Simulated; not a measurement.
# Optical response of a layer of SnS2 (model structure)

Aim: how much light one layer of SnS2 (model structure) absorbs, and at which energies. The cell was made here by substitution or stacking, whether or not such a phase is known.

Program: an electronic-structure code. Level of theory: DFT, PBE, plane-wave PAW, default files, scalar-relativistic, independent-particle optical response without local fields. Results are calculated unless marked as measured.

## Step 1: Set-up

The cell holds 3 atoms: 1 Sn and 2 S. Its edges and angles: a = 3.668 Å, b = 3.668 Å, c = 29.711 Å, α = 90.0°, β = 90.0°, γ = 90.0°. All Ge replaced by Sn in a single layer of GeS2. Vacuum lies along c. The height across the vacuum is the one that the program set for its solve, not the one typed.

## Step 2: Relaxation

Spectra hang on bond lengths, so the cell is first brought to its minimum.

This step: DFT, PBE, plane-wave PAW, default files, scalar-relativistic, relaxation.

input.yaml

```yaml
crystal:
  lattice:
    - [3.66805766, 0.0, 0.0]
    - [0.0, 3.66805766, 0.0]
    - [0.0, 0.0, 18.80997154]
  atoms:
    - { symbol: Sn, position: [0.0, 0.5, 0.5] }
    - { symbol: S, position: [0.0, 0.0, 0.57856416] }
    - { symbol: S, position: [0.5, 0.5, 0.42143584] }
  periodic: [true, true, false]
kpoints:
  mp_grid: { grid: [7, 7, 1] }
scf:
  occupations: { method: fermi_dirac, width: 0.05 }
hamiltonian:
  xc: pbe
  pseudopotentials: { kind: paw }
output:
  forces: true
  stress: true
relax:
  f_tol: 0.02
  max_steps: 50
  cell: {}
```

The run is started by

```bash
> dft run input.yaml --threads 4 --pin off --max-ram 8192MiB --backend cpu --events-out ev --progress --plain --runs-dir out
```

Numbers of over 12 decimals in the logs are rounded to 6 here.

Output:

```text
Warning: crystal.periodic: the lattice vector that does not repeat stood 0.000° off the slab's normal, 18.810 Å along it as the deck builds it. The run solves the slab on a vector along the normal, 29.711 Å long, with every atom where it was (on the deck's vector they left 15.85 Å outside them, and the widest stretch free of ions among them is 1.48 Å). A fractional position that the run reports is one of the run's ce [...]
crystal.periodic: the lattice vector that does not repeat stood 0.000° off the slab's normal, 18.810 Å along it as the deck builds it. The run solves the slab on a vector along the normal, 29.711 Å long, with every atom where it was (on the deck's vector they left 15.85 Å outside them, and the widest stretch free of ions among them is 1.48 Å). A fractional position that the run reports is one of the run's cell, which [...]
Engine: dft, x86_64-unknown-linux-gnu
Pseudopotentials: kind: paw
Pseudopotential: Sn, paw, valence charge 14, recommended cutoff 420 eV (normal), Sn.paw
Pseudopotential: S, paw, valence charge 6, recommended cutoff 420 eV (normal), S.paw
Functional definition: PBE
  parameter kappa = 0.804
  parameter beta = 0.066725
  exchange = pbe_x(kappa = kappa, mu = beta*pi^2/3)
  correlation = pbe_c(beta = beta)
Crystal: 3 atoms, lattice volume = 399.753 Å³
Basis set: ecut = 420 eV, 7819 PW (Γ), exchange–correlation on 50×50×400 points (8 copies of the dense FFT grid, shifted against one another)
Bands: 17, of which v1, the nominal top of the filled ones, is band 13 counted from 1 (12 counted from 0)
Symmetry: 8 space group operations
Space group: P-4m2 (ITA 115), of the structure as read, at distance tolerance 7.4e-5 Å
k-points: 10 of 49
Non-local potential: Sn, projectors of the file, l = 0: 2, l = 1: 2, l = 2: 2, l = 3: 2
Non-local potential: S, projectors of the file, l = 0: 2, l = 1: 2, l = 2: 2
PAW form: soft (Blöchl's): semilocal exchange-correlation on the pseudo side does not see the compensation charge
PAW one-centre angular grid: Sn, 590 points (default); XC on 64 Gauss nodes
PAW one-centre angular grid: S, 110 points (default); XC on 64 Gauss nodes
Initial density: superposition of atomic densities (neutral atoms: chi_scale 0, normalization atom), corrected by the library's trained network
Initial wavefunctions: pseudopotential atomic-orbital guess
Functional: x = pbe(κ = 0.804, μ = 0.219515), c = pbe(β = 0.066725)
SCF iter   1: F=—  HF=-7829.055153 eV  |F-HF|=—  |Δ(HF+E_count)|=         —  Δρ=6.32e-4  dr2=2.54e-3  ethr=1.77e-3  ⟨swp⟩=12.7  Hψ=1549  notcnv=0
preconditioner: auto → Resta (q_TF=auto, 1.730 Å⁻¹)  ε∞=1.6  [insulator: Δε(μ)=1.820 eV  Ē_g=9.777 eV  σ=0.050 eV  W_gap=1.00  n_scr=28 (ndim 8)  ℏωp=7.4 eV  f_vac=0.777  D(μ)=0.00/eV (n_scr^D=0)  ε∞_Penn≈1.6  vacuum switching on, ρ_ref=6.9e-3 e/Å³]
SCF iter   2: F=—  HF=-7829.055397 eV  |F-HF|=—  |Δ(HF+E_count)|=   2.44e-4  Δρ=3.26e-4  dr2=4.62e-4  ethr=9.78e-6  ⟨swp⟩=3.7  Hψ=500  notcnv=0
SCF iter   3: F=—  HF=-7829.056004 eV  |F-HF|=—  |Δ(HF+E_count)|=   6.08e-4  Δρ=1.27e-4  dr2=8.25e-5  ethr=1.78e-6  ⟨swp⟩=2.3  Hψ=274  notcnv=0
SCF iter   4: F=—  HF=-7829.056256 eV  |F-HF|=—  |Δ(HF+E_count)|=   2.51e-4  Δρ=4.23e-5  dr2=1.49e-5  ethr=3.17e-7  ⟨swp⟩=3.9  Hψ=407  notcnv=0
SCF iter   5: F=—  HF=-7829.056264 eV  |F-HF|=—  |Δ(HF+E_count)|=   7.78e-6  Δρ=1.55e-5  dr2=1.01e-6  ethr=5.72e-8  ⟨swp⟩=2.9  Hψ=344  notcnv=0
SCF iter   6: F=-7829.056264 eV  HF=-7829.056264 eV  |F-HF|=2.93e-8  |Δ(HF+E_count)|=   7.05e-7  Δρ=2.46e-6  dr2=3.64e-8  ethr=3.85e-10  ⟨swp⟩=5.2  Hψ=977  notcnv=0
SCF 1 converged in 6 iterations: F = -7829.056264 eV  dr2 = 3.64e-8
  greatest PAW one-centre occupation: 0.992 electrons in one spin orbital (limit 2), on the Sn atom at site 0 (counted from 0), in its partial waves of l = 2
relax step   1: F+E_penalty+E_count = -7829.05626441 eV  Δ(F+E_penalty+E_count) = +0.000e0 eV  max|allowed force component| = 1.282e0 eV/Å  Δτ_max = 0.0000 Å  P = +3.881 N/m  Ω = 399.753 Å³  fix = [c, alpha, beta]  reactions: c +0.000 N/m  (6 SCF iters, dr2 threshold 1.00e-7 eV, accepted)
Crystal: 3 atoms, lattice volume = 410.949 Å³
Basis set: ecut = 420 eV, 8051 PW (Γ), exchange–correlation on 50×50×400 points (8 copies of the dense FFT grid, shifted against one another)
Initial density: handed on by an earlier stage of this run
Initial wavefunctions: those handed on with the density
iter 1 solved again at ethr=1.56e-4 eV; its pass at ethr=3.10e-3 eV (dr2=4.05e-2 eV) is discarded
SCF iter   1: F=—  HF=-7829.218752 eV  |F-HF|=—  |Δ(HF+E_count)|=         —  Δρ=2.57e-3  dr2=4.12e-2  ethr=1.56e-4  ⟨swp⟩=2.2  Hψ=1495  notcnv=0
preconditioner: auto → Resta (q_TF=auto, 1.722 Å⁻¹)  ε∞=1.6  [insulator: Δε(μ)=1.479 eV  Ē_g=9.258 eV  σ=0.050 eV  W_gap=1.00  n_scr=28 (ndim 8)  ℏωp=7.3 eV  f_vac=0.770  D(μ)=0.00/eV (n_scr^D=0)  ε∞_Penn≈1.6  vacuum switching on, ρ_ref=6.2e-3 e/Å³]
SCF iter   2: F=—  HF=-7829.207656 eV  |F-HF|=—  |Δ(HF+E_count)|=   1.11e-2  Δρ=1.05e-3  dr2=4.06e-3  ethr=1.56e-4  ⟨swp⟩=2.3  Hψ=270  notcnv=0
SCF iter   3: F=—  HF=-7829.207552 eV  |F-HF|=—  |Δ(HF+E_count)|=   1.04e-4  Δρ=4.62e-4  dr2=7.95e-4  ethr=1.56e-5  ⟨swp⟩=2.7  Hψ=283  notcnv=0
SCF iter   4: F=—  HF=-7829.207570 eV  |F-HF|=—  |Δ(HF+E_count)|=   1.76e-5  Δρ=1.53e-4  dr2=8.10e-5  ethr=3.06e-6  ⟨swp⟩=2.1  Hψ=229  notcnv=0
SCF iter   5: F=—  HF=-7829.207487 eV  |F-HF|=—  |Δ(HF+E_count)|=   8.29e-5  Δρ=3.28e-5  dr2=3.50e-6  ethr=3.12e-7  ⟨swp⟩=2.9  Hψ=300  notcnv=0
SCF iter   6: F=-7829.207489 eV  HF=-7829.207489 eV  |F-HF|=3.13e-8  |Δ(HF+E_count)|=   2.76e-6  Δρ=5.47e-6  dr2=1.51e-7  ethr=1.15e-9  ⟨swp⟩=5.3  Hψ=973  notcnv=0
SCF 2 converged in 6 iterations: F = -7829.207489 eV  dr2 = 1.51e-7
relax step   2: F+E_penalty+E_count = -7829.20748949 eV  Δ(F+E_penalty+E_count) = -1.512e-1 eV  max|allowed force component| = 2.428e-1 eV/Å  Δτ_max = 0.1050 Å  P = +0.606 N/m  Ω = 410.949 Å³  energy of the carried Pulay correction = -5.649e-4 eV  fix = [c, alpha, beta]  reactions: c +0.000 N/m  (6 SCF iters, dr2 threshold 3.00e-7 eV, accepted)
Crystal: 3 atoms, lattice volume = 421.066 Å³
Basis set: ecut = 420 eV, 8187 PW (Γ), exchange–correlation on 50×50×400 points (8 copies of the dense FFT grid, shifted against one another)
iter 1 solved again at ethr=1.38e-5 eV; its pass at ethr=3.10e-3 eV (dr2=3.60e-3 eV) is discarded
SCF iter   1: F=—  HF=-7829.226337 eV  |F-HF|=—  |Δ(HF+E_count)|=         —  Δρ=9.08e-4  dr2=3.81e-3  ethr=1.38e-5  ⟨swp⟩=3.1  Hψ=1506  notcnv=0
preconditioner: auto → Resta (q_TF=auto, 1.715 Å⁻¹)  ε∞=1.6  [insulator: Δε(μ)=1.446 eV  Ē_g=9.289 eV  σ=0.050 eV  W_gap=1.00  n_scr=28 (ndim 8)  ℏωp=7.2 eV  f_vac=0.774  D(μ)=0.00/eV (n_scr^D=0)  ε∞_Penn≈1.6  vacuum switching on, ρ_ref=6.3e-3 e/Å³]
SCF iter   2: F=—  HF=-7829.225443 eV  |F-HF|=—  |Δ(HF+E_count)|=   8.94e-4  Δρ=4.14e-4  dr2=6.52e-4  ethr=1.38e-5  ⟨swp⟩=2.6  Hψ=249  notcnv=0
SCF iter   3: F=—  HF=-7829.225346 eV  |F-HF|=—  |Δ(HF+E_count)|=   9.65e-5  Δρ=1.53e-4  dr2=1.92e-4  ethr=2.51e-6  ⟨swp⟩=3.3  Hψ=323  notcnv=0
SCF iter   4: F=—  HF=-7829.225207 eV  |F-HF|=—  |Δ(HF+E_count)|=   1.39e-4  Δρ=3.70e-5  dr2=3.97e-6  ethr=7.37e-7  ⟨swp⟩=2.3  Hψ=240  notcnv=0
SCF iter   5: F=-7829.225209 eV  HF=-7829.225209 eV  |F-HF|=4.25e-8  |Δ(HF+E_count)|=   1.97e-6  Δρ=6.48e-6  dr2=1.60e-7  ethr=1.15e-9  ⟨swp⟩=5.8  Hψ=962  notcnv=0
SCF 3 converged in 5 iterations: F = -7829.225209 eV  dr2 = 1.60e-7
relax step   3: F+E_penalty+E_count = -7829.22520927 eV  Δ(F+E_penalty+E_count) = -1.772e-2 eV  max|allowed force component| = 3.001e-2 eV/Å  Δτ_max = 0.0343 Å  P = +0.242 N/m  Ω = 421.066 Å³  energy of the carried Pulay correction = -1.062e-3 eV  fix = [c, alpha, beta]  reactions: c +0.000 N/m  (5 SCF iters, dr2 threshold 3.00e-7 eV, accepted)
[...]
relax step   4: F+E_penalty+E_count = -7829.22646278 eV  Δ(F+E_penalty+E_count) = -1.254e-3 eV  max|allowed force component| = 3.136e-3 eV/Å  Δτ_max = 0.0099 Å  P = -0.014 N/m  Ω = 425.973 Å³  energy of the carried Pulay correction = -1.299e-3 eV  fix = [c, alpha, beta]  reactions: c -0.000 N/m  (5 SCF iters, dr2 threshold 8.75e-8 eV, accepted)
Basis set: ecut = 420 eV, 8307 PW (Γ), exchange–correlation on 54×54×400 points (8 copies of the dense FFT grid, shifted against one another)
Initial wavefunctions: pseudopotential atomic-orbital guess (no wavefunctions were taken with the density)
iter 1 solved again at ethr=1.39e-6 eV; its pass at ethr=3.10e-3 eV (dr2=3.60e-4 eV) is discarded
SCF iter   1: F=—  HF=-7829.227759 eV  |F-HF|=—  |Δ(HF+E_count)|=         —  Δρ=2.47e-5  dr2=4.64e-7  ethr=1.39e-6  ⟨swp⟩=3.9  Hψ=2058  notcnv=0
eigensolver tolerance schedule: the retry pair's looser diagonalisation over-reported the residual by 775.10 of it (diagonalisation noise at 0.53 of the residual, at the tolerance the schedule requests for it); recorded, not acted on — ethr = c·dr2/N_el stays at c = 1.0e-1
preconditioner: auto → Resta (q_TF=auto, 1.712 Å⁻¹)  ε∞=1.6  [insulator: Δε(μ)=1.440 eV  Ē_g=9.277 eV  σ=0.050 eV  W_gap=1.00  n_scr=28 (ndim 8)  ℏωp=7.2 eV  f_vac=0.774  D(μ)=0.00/eV (n_scr^D=0)  ε∞_Penn≈1.6  vacuum switching on, ρ_ref=6.2e-3 e/Å³]
SCF iter   2: F=—  HF=-7829.227662 eV  |F-HF|=—  |Δ(HF+E_count)|=   9.69e-5  Δρ=1.17e-5  dr2=8.98e-8  ethr=1.79e-9  ⟨swp⟩=4.6  Hψ=510  notcnv=0
SCF iter   3: F=—  HF=-7829.227665 eV  |F-HF|=—  |Δ(HF+E_count)|=   2.91e-6  Δρ=3.39e-6  dr2=7.97e-9  ethr=3.45e-10  ⟨swp⟩=2.1  Hψ=260  notcnv=0
SCF iter   4: F=—  HF=-7829.227665 eV  |F-HF|=—  |Δ(HF+E_count)|=   4.96e-7  Δρ=3.23e-7  dr2=9.36e-10  ethr=3.07e-11  ⟨swp⟩=3.4  Hψ=364  notcnv=0
SCF iter   5: F=—  HF=-7829.227665 eV  |F-HF|=—  |Δ(HF+E_count)|=   1.93e-9  Δρ=1.53e-7  dr2=1.38e-10  ethr=3.60e-12  ⟨swp⟩=3.2  Hψ=289  notcnv=0
SCF iter   6: F=—  HF=-7829.227665 eV  |F-HF|=—  |Δ(HF+E_count)|=   1.35e-9  Δρ=5.56e-8  dr2=1.84e-11  ethr=1.00e-12  ⟨swp⟩=1.6  Hψ=206  notcnv=0
SCF iter   7: F=-7829.227665 eV  HF=-7829.227665 eV  |F-HF|=1.09e-11  |Δ(HF+E_count)|=  4.79e-10  Δρ=8.78e-9  dr2=3.80e-13  ethr=1.00e-12  ⟨swp⟩=8.7  Hψ=957  notcnv=0
SCF 5 converged in 7 iterations: F = -7829.227665 eV  dr2 = 3.80e-13
relax step   5: F+E_penalty+E_count = -7829.22766532 eV  Δ(F+E_penalty+E_count) = -1.203e-3 eV  max|allowed force component| = 4.204e-3 eV/Å  Δτ_max = 0.0000 Å  P = -0.015 N/m  Ω = 425.973 Å³  fix = [c, alpha, beta]  reactions: c -0.000 N/m  stress off target by 1.50e-2 N/m on what of the cell is left free  SCF on the basis re-selected at this cell (its energy is not comparable with the rows above)  (7 SCF iters)
basis re-selected at this cell: Δ(F+E_penalty+E_count) = -1.203e-3 eV, ΔP = -0.001 N/m vs the last step (what re-selecting the basis moved, of the pressure what is left beyond the Pulay correction that the steps carried, after the strain that the cell walked since its last selection, with what the two solves' SCF thresholds leave and, on support functions, any second-order correction that the steps lacked; it is no measure of the basis error at this ecutwfc). The dense FFT grid was sized anew with the basis: this SCF ran on 27×27×200 points, the steps before it on 25×25×200, so part of this shift can come from that change (see relax.cell in the input reference). [rest of the remark cut]
SCF converged after 7 iterations
Free energy (F): -7829.227665 eV
Harris-Foulkes:  -7829.227665 eV  (|F-HF|=1.09e-11)
Internal energy: -7829.227665 eV  (E = F + TS)
E sigma→0 (E₀):  -7829.227665 eV
Entropy (-TS):   -0.000000 eV (-0.000 meV/atom)
Fermi energy:    -5.376791 eV
--- Per-component energies (eV) ---
  E_band       = -453.670296
  E_kinetic    = 397.516122
  E_local      = -27400.761897  (includes V_loc(G=0)·N_el)
  E_nonlocal   = 26.593455
  E_hartree    = 13581.441718
  E_xc         = -573.514885
  E_vxc        = -266.876621  (∫ρ·V_xc dr)
  E_paw        = -5341.950561  (= ΣΔE_a)
  E_vpaw       = -373.024830  (= ΣTr[D̂ρ^β])
  E_aug_tail   = 0.000003  (compensation charges beyond the density's cutoff)
  E_ewald      = 11481.448380
  E_smearing   = -0.000000  (= −TS)
  E_closure    = 0.000000  (closes the sum)
  Σ components = -7829.227665   (vs F -7829.227665, Δ=0.00e0)
--- Forces (eV/Å), atoms counted from 1 ---
  atom   1  Sn     0.00000000    -0.00000000    -0.00000000
  atom   2  S      0.00000000     0.00000000    -0.00420392
  atom   3  S      0.00000000    -0.00000000     0.00420392
  max |Σ_I F_I| component: 1.13e-16 eV/Å
--- 2D stress c σ (N/m, compression-positive) ---
       -0.015041       0.000000       0.000000
        0.000000      -0.015041      -0.000000
        0.000000      -0.000000      -0.000000
  P = ½ c Tr σ = -0.0150 N/m
--- Relaxed structure (4 steps of the walk, 4 accepted, 1 SCFs on fresh bases) ---
  F+E_penalty+E_count = -7829.22766532 eV   max|allowed force component| = 4.204e-3 eV/Å   (the final SCF, on the basis selected at the relaxed cell)
  cell:  # Å, volume = 425.9729 Å³
    - [3.786441, 0.0, 0]
    - [0.0, 3.786441, 0.0]
    - [0, 0.0, 29.711158]
  atoms:
    - { symbol: Sn, position: [0, 0.5, 0.316547] }
    - { symbol: S, position: [0, 0.0, 0.368334] }
    - { symbol: S, position: [0.5, 0.5, 0.264761] }
```

Elapsed: 6.7 s, on 4 threads of Intel Xeon 6975P-C (Granite Rapids), shared host; peak memory 0.64 GiB.

With the open boundary the program solves in a cell lengthened to 29.7 Å along the normal; volumes below are of that cell.

Step by step:

```csv
step,energy less that of the first step (eV),largest force component (eV/Å),volume (Å³)
1,0.0000,1.2818,399.75
2,-0.1512,0.2428,410.95
3,-0.1689,0.0300,421.07
4,-0.1702,0.0031,425.97
5*,-0.1714,0.0042,425.97
```

Relaxation steps marked * repeat the geometry before them on a plane-wave basis chosen anew for their cell, so energy and pressure can jump there.

Forces are held to the 8 operations that the run works with; a distortion that breaks them can't arise in this run.

| cell as run | before | after | change |
| --- | --- | --- | --- |
| a (Å) | 3.668 | 3.786 | +3.2 % |
| b (Å) | 3.668 | 3.786 | +3.2 % |

The atoms that moved most (Å, along periodic axes as changes of fractional coordinates times the final cell, across vacuum about the mean position):

| atom | dx | dy | dz | length |
| --- | --- | --- | --- | --- |
| S2 | 0.000 | 0.000 | 0.061 | 0.061 |
| S3 | 0.000 | 0.000 | -0.061 | 0.061 |

The relaxed structure:

```
Sn S
1.0
     3.78644    0.00000    0.00000
     0.00000    3.78644    0.00000
     0.00000    0.00000   29.71116
Sn S
1 2
Cartesian
  0.0000 1.8932 9.4050
  0.0000 0.0000 10.9436
  1.8932 1.8932 7.8663
```

The relaxation ends with a largest force component of 0.0042 eV/Å.

## Step 3: Ground state and bands

The self-consistent density comes first; it also tells whether there is a gap, which decides the occupations and the need for a Drude term.

This step: DFT, PBE, plane-wave PAW, default files, scalar-relativistic, ground state.

The cell differs from the one that the last finished run ended in (c 29.711 → 18.080 Å).

input.yaml

```yaml
crystal:
  lattice:
    - [3.7864411339, 0.0, 0.0]
    - [0.0, 3.7864411339, 0.0]
    - [0.0, 0.0, 18.08]
  atoms:
    - { symbol: Sn, position: [0.0, 0.5, 0.5] }
    - { symbol: S, position: [0.0, 0.0, 0.5851019182] }
    - { symbol: S, position: [0.5, 0.5, 0.4148980818] }
kpoints:
  mp_grid: { grid: [7, 7, 1] }
  band_path:
    path: [[0.5, 0.5, 0.0], [0.0, 0.0, 0.0], [0.0, 0.5, 0.0], [0.5, 0.5, 0.0]]
    npoints: 20
scf:
  occupations: { method: fermi_dirac, width: 0.05 }
  n_extra_bands: 7
hamiltonian:
  xc: pbe
  pseudopotentials: { kind: paw }
output:
  forces: true
  stress: true
  populations: true
  write_bands: true
```

Output:

```text
[...]
Crystal: 3 atoms, lattice volume = 259.215 Å³
Basis set: ecut = 420 eV, 5021 PW (Γ), exchange–correlation on 54×54×250 points (8 copies of the dense FFT grid, shifted against one another)
Bands: 20, of which v1, the nominal top of the filled ones, is band 13 counted from 1 (12 counted from 0)
Symmetry: 8 space group operations
[...]
k-points: 10 of 49
[...]
SCF iter   1: F=—  HF=-7829.226185 eV  |F-HF|=—  |Δ(HF+E_count)|=         —  Δρ=7.53e-4  dr2=2.98e-3  ethr=1.77e-3  ⟨swp⟩=8.8  Hψ=1399  notcnv=0  defer=3
[...]
SCF iter   7: F=-7829.227657 eV  HF=-7829.227657 eV  |F-HF|=5.09e-9  |Δ(HF+E_count)|=   4.16e-8  Δρ=6.67e-7  dr2=1.95e-9  ethr=3.16e-10  ⟨swp⟩=6.0  Hψ=871  notcnv=0
SCF 1 converged in 7 iterations: F = -7829.227657 eV  dr2 = 1.95e-9
[...]
NSCF: frozen V_eff on 61 k-points
SCF converged after 7 iterations
an eigenvalue changed by more than its tolerance at an iteration that met the thresholds in force, so the SCF went on 1 time: the last check found none over its tolerance
Free energy (F): -7829.227657 eV
[...]
Internal energy: -7829.227657 eV  (E = F + TS)
E sigma→0 (E₀):  -7829.227657 eV
Entropy (-TS):   -0.000000 eV (-0.000 meV/atom)
Fermi energy:    -1.961177 eV
[...]
--- Forces (eV/Å), atoms counted from 1 ---
  atom   1  Sn     0.00000000     0.00000000    -0.00000000
  atom   2  S      0.00000000     0.00000000    -0.00420536
  atom   3  S      0.00000000     0.00000000     0.00420536
  max |Σ_I F_I| component: 3.77e-16 eV/Å
--- Stress (GPa, compression-positive) ---
       -0.008318       0.000000       0.000000
        0.000000      -0.008318       0.000000
        0.000000       0.000000      -0.008189
  P = ⅓ Tr σ = -0.0083 GPa (-0.083 kbar)
--- Band table (eV; the first three rows and the last of 10) ---
  k-point 0: bands = [... 9 lower, -5.0765, -4.2330, -2.9747, -2.9747, -1.2793, -0.2459, 2.8069, 3.1119, ... 3 higher]
  k-point 1: bands = [... 9 lower, -5.0087, -4.2913, -3.3467, -2.9288, -0.9836, 0.5096, 2.3768, 3.1905, ... 3 higher]
  k-point 2: bands = [... 9 lower, -4.8497, -4.6741, -3.7820, -2.8177, -0.8474, 1.6076, 2.1121, 2.9458, ... 3 higher]
  k-point 9: bands = [... 9 lower, -5.3732, -5.2207, -4.5310, -3.8708, -0.2864, 0.9066, 0.9099, 4.0987, ... 3 higher]
--- Löwdin populations: 3 sites ---
  site symbol       q [e]
     0     Sn     13.1357
     1      S      6.3543
     2      S      6.3543
  spilling = 0.005991 (of n_electrons = 26.000000)
```

The job ended after 3.1 s (4 threads; peak memory 0.6 GiB).

In the SCF lines HF is the Harris–Foulkes energy and dr2 the Hartree energy of the density residual, in eV; the loop may stop once dr2 is under the threshold and the program's other checks hold. Hψ counts applications of the Hamiltonian.

Read-outs, printed or worked out from the files:

```
free energy                  : -7829.2277 eV
Fermi energy                 : -1.961 eV
gap by band count            : 1.440 eV
electrons                    : 26
symmetry operations          : 8
gap on the path              : 1.425 eV
least direct gap on the path : 1.695 eV
```

There is a gap, 1.42 eV on the path, so no carriers' term is needed.

Electronic bands along the path, in eV, zero at the Fermi level; v1 is the highest filled band, c1 the lowest empty one:

```csv
point,v4,v3,v2,v1,c1,c2,c3,c4
M,-3.31,-3.31,-2.71,-1.98,1.62,2.75,2.75,6.07
halfway,-3.68,-2.75,-1.93,-1.47,2.04,3.69,3.70,5.16
Γ,-3.12,-2.27,-1.01,-1.01,0.68,1.72,4.77,5.07
halfway,-2.93,-2.59,-1.74,-0.89,1.11,3.42,4.00,4.98
X,-3.08,-2.73,-2.12,-0.74,1.04,4.08,4.17,4.58
halfway,-3.88,-3.01,-2.22,-1.54,1.82,3.21,3.56,5.96
M,-3.31,-3.31,-2.71,-1.98,1.62,2.75,2.75,6.07
```

[end of part 1 of 2]

[Logs are printed without paths, hosts, clocks, repeated set-up lines and the standing remarks that a program may print on its own settings, such as how far it seeks lower states.]

[Hosts, paths, dates, database ids (printed as entryN), source tags and the programs' standing remarks are cut or masked in the printed files.]
